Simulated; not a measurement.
# Li_Mg in LiMgVO4 (Cmcm), charge 0, part 3 of 3

Aim: the structure, spin and electronic states of Li_Mg in LiMgVO4 (Cmcm) with charge 0. The model is a cell of 56 host atoms with 1 Mg taken out and 1 Li put in.

Plane-wave PAW DFT, PBEsol and r2SCAN; relaxation and single points of a defect supercell.

So far: Starting point; Relaxation, PBEsol; Levels and charges at this geometry.

## Step 3: Levels and charges at this geometry (continued)

Level of this step: plane-wave PAW DFT, PBEsol; single point of a neutral defect supercell on the structure relaxed with PBEsol.

ELF of down spins in the bc plane at fractional x = 0.250, through the centre, with atoms of Mg and Li and V and O within 0.45 Å of it. It is the smooth field of the valence electrons, not physical close to the nuclei.

Ten even steps from '_' (0.02) to '@' (0.97), each cell a mean:
```
++----****::__..==++::__..==##**==____----..--
##**==--++--______....__..==**##**::________==
++**++::::::______________..==++==::____..::::
==--::..________..--==--..____..______..++##**
****--..________==##%%%%**--____====__..**%%##
==####==______..++####**####--..%%@@**__==%%##
##%%##++..______::**##==**%%**__--%%##....**%%
**##**--__________::==**##%%**..__________..==
..::..______......==++--==++--____..::--::____
____________----::++####--..______::++**++--__
__::--::____--**==--++##==......__..++####++..
__::++**--__..++**==::::..::++++..__--****--..
==----****::__..==++::__..++####++..__::--..--
##**==--++--______....__..==####**--________==
++**++::::::______________..==++++::____..::::
==--::..________..--====::______..____..++##**
****::__________--##%%%%##==__..----....**%%**
==####--________==##%%++####--..--::--..==%%**
##%%##==________..++##++++%%**..::----....**%%
**##**--__________..--**##%%**..__....____::++
..::..______......==++----==--..__..::::::____
____________--==::==####--..______--**##**--__
__::--::____--**++--++**==......__::**####++..
__::++**--__..++**==::::..::====..__--****==..
```
Columns run along b (8.4 Å), rows up along c (10.2 Å). Atoms in or near the plane, at fractional coordinates: Mg at (0.75, 0.25), Li at (0.75, 0.75), V at (0.45, 0.05), V at (0.45, 0.55), V at (0.05, 0.45), V at (0.05, 0.95), O at (0.99, 0.26), O at (0.00, 0.76), O at (0.51, 0.24), O at (0.50, 0.74).

## Step 4: Single point, r2SCAN

r2SCAN on the same structure is run to see how far the result rests on the functional, though not on the errors that semilocal functionals share; the sampling changes too, to one point at (¼, ¼, ¼), so differences hold both changes.

The sampling is now one point at (¼, ¼, ¼).

q0_M1.r2scan/input.yaml reads:

```yaml
crystal:
  checkpoint: "../q0_M1.relax.run"
  host: checkpoint
basis:
  ecutwfc: 500
  xc_grid: 2
hamiltonian:
  xc: r2scan
kpoints:
  mp_grid: { grid: [1, 1, 1], shift: [0.25, 0.25, 0.25] }
magnetization:
  spin_polarized: true
  initial_magnetization: 1
  spin_locking: { lock_magnetization: hard }
scf:
  occupations: { method: fermi_dirac, width: 0.01 }
  max_iter: 80
output:
  forces: true
  eigenvalues: true
  charged_corrections:
    epsilon: [3.63, 3.69, 3.6]
    static_epsilon: [12.15, 8.58, 7.38]
    defect_position: [0.25, 0.75, 0.75]
checkpoint:
  write: "../q0_M1.r2scan.run"
  compress: false
  write_wavefunctions: false
  write_every: 100000
```

Started as:

```
$ dft run input.yaml --threads 4 --pin off --max-ram 7536MiB --backend cpu --events-out ev --progress --plain --runs-dir out
```

Numbers of over 12 decimals in the logs are rounded to 6 here.

Log:

```text
[...]
Warning: This run holds its total moment fixed (magnetization.spin_locking.lock_magnetization: hard) and mixes its density by anderson or broyden (scf.mixing.algorithm, typed or taken by auto). [...]
[...]
Crystal: 56 atoms, lattice volume = 599.453 Å³
Basis set: ecut = 500 eV, 15253 PW (Γ), exchange–correlation on 160×128×150 points (8 copies of the dense FFT grid, shifted against one another)
Bands: 253, of which v1, the nominal top of the filled ones, is band 197 counted from 1 (196 counted from 0)
Symmetry: 1 space group operations
[...]
k-points: 1
[...]
Starting moments: Σ|m| = 1 μB on 56 of 56 sites
[...]
--- Forces (eV/Å), atoms counted from 1 ---
  atom   1  Li     0.00168098     0.01562377     0.00488802
  atom   2  Li     0.00023645     0.00942780    -0.00503621
  [... 5 atoms left out ...]
  atom   8  Li     0.00052255    -0.00961929     0.01286285
  atom   9  Mg    -0.00314991    -0.02193785     0.00533569
  [... 2 atoms left out ...]
  atom  12  Mg     0.00374218     0.02123986    -0.00970946
  [... 1 atom left out ...]
  atom  14  Li    -0.00094961     0.00298128     0.00057978
  [... 11 atoms left out ...]
  atom  26  O     -0.00347624     0.00755500     0.02385953
  [... 3 atoms left out ...]
  atom  30  O      0.04021936    -0.00569030     0.01338853
  [... 3 atoms left out ...]
  atom  34  O     -0.04644744    -0.00109298    -0.01208315
  [... 7 atoms left out ...]
  atom  42  O      0.00071124    -0.01247953    -0.01669529
  [... 5 atoms left out ...]
  atom  48  O      0.05409776    -0.00666069    -0.01368545
  [... 3 atoms left out ...]
  atom  52  O     -0.04898352    -0.00142307     0.01382232
  [... 4 atoms left out ...]
  max |Σ_I F_I| component: 1.38e-3 eV/Å
--- Band table (eV) ---
[...]
[key lines of the parts left out:]
SCF converged after 17 iterations
Magnetization: 1.0000 μB (197.0000 up, 196.0000 down)
Free energy (F): -56927.912414 eV
Fermi energy:    4.772264 (↑ 6.643788, ↓ 4.771838) eV
```

Run time: 75 s. Hardware: 4 threads of Arm Neoverse V1, shared host; peak memory 2.5 GiB; 4.9 min of CPU time.

Under r2SCAN at one point at (¼, ¼, ¼) the largest force component on this structure is 0.09 eV/Å. Filled and empty levels lie 0.21 eV apart, against 0.13 eV under PBEsol at the same k-points.

The largest moments in the atoms' spheres: O42 0.12, O26 0.12, O28 0.11, O44 0.11, O25 0.10, O41 0.10 μB.

From the caveats of place-levels on the PBEsol run of this state at a 2×2×2 shifted mesh, each cut to its opening words:

- charge 0 (1 μB): its alignment with the host at atomic sites is doubtful: the mean over the far sites moves by +0.0545 eV from their farther parts to their nearer, more than [...]

## Step 5: What came out

* charge: 0
* total moment: 1.00 μB, locked in the input
* energy gained in the first finished relaxation of this state as set up: 1.42 eV, from the randomly displaced start
* largest displacement from the ideal sites (PBEsol): 0.08 Å
* neighbours of Li14 (PBEsol): O 2.11, O 2.11, O 2.20, O 2.20, O 2.20, O 2.20 Å
* move of Li14 off its site: 0.00 Å
* states at the filling edge: filled in part
* largest moment in an atom's sphere: 0.09 μB on O42; 5 others come within a tenth of that
* largest moment in an atom's sphere: 0.12 μB on O42; 3 others come within a tenth of that

In words: At charge 0 the cell relaxes by 1.42 eV from its start (a figure that depends in part on that start) in its first finished relaxation; after the last one (PBEsol) atoms stand up to 0.08 Å from the ideal sites. place-levels (PBEsol) holds charge 0 at 1 μB, and puts (0/−1) at 0.07 eV above the valence top, with a gap of 3.41 eV. The energy fell by 1.418 eV from the randomly displaced start; against the sites as typed, O30 ends farthest off, by 0.08 Å, once the mean shift is taken out. Under PBEsol at a 2×2×2 shifted mesh the largest force component on this structure is 0.10 eV/Å, so it isn't at rest in these settings. Under PBEsol at a 2×2×2 shifted mesh, some levels at the filling edge are filled in part, under a smearing of 0.01 eV. Limits: the images are only 8.4 Å apart; PBEsol makes the gap too small and tends to spread out bound carriers; force components of up to 0.10 eV/Å remain in a run at the final settings.

[Logs are printed without paths, hosts, clocks, repeated set-up lines and the standing remarks that a program may print on its own settings, such as how far it seeks lower states.]

[Hosts, paths, dates, database ids (printed as entryN), source tags and the programs' standing remarks are cut or masked in the printed files.]

[A defect's name tells the site on which it was built; relaxed atoms can leave that site.]

[For some hosts the program warned that the k-mesh of the response run may be too coarse for force constants and the static dielectric constant; such warnings are not shown here.]
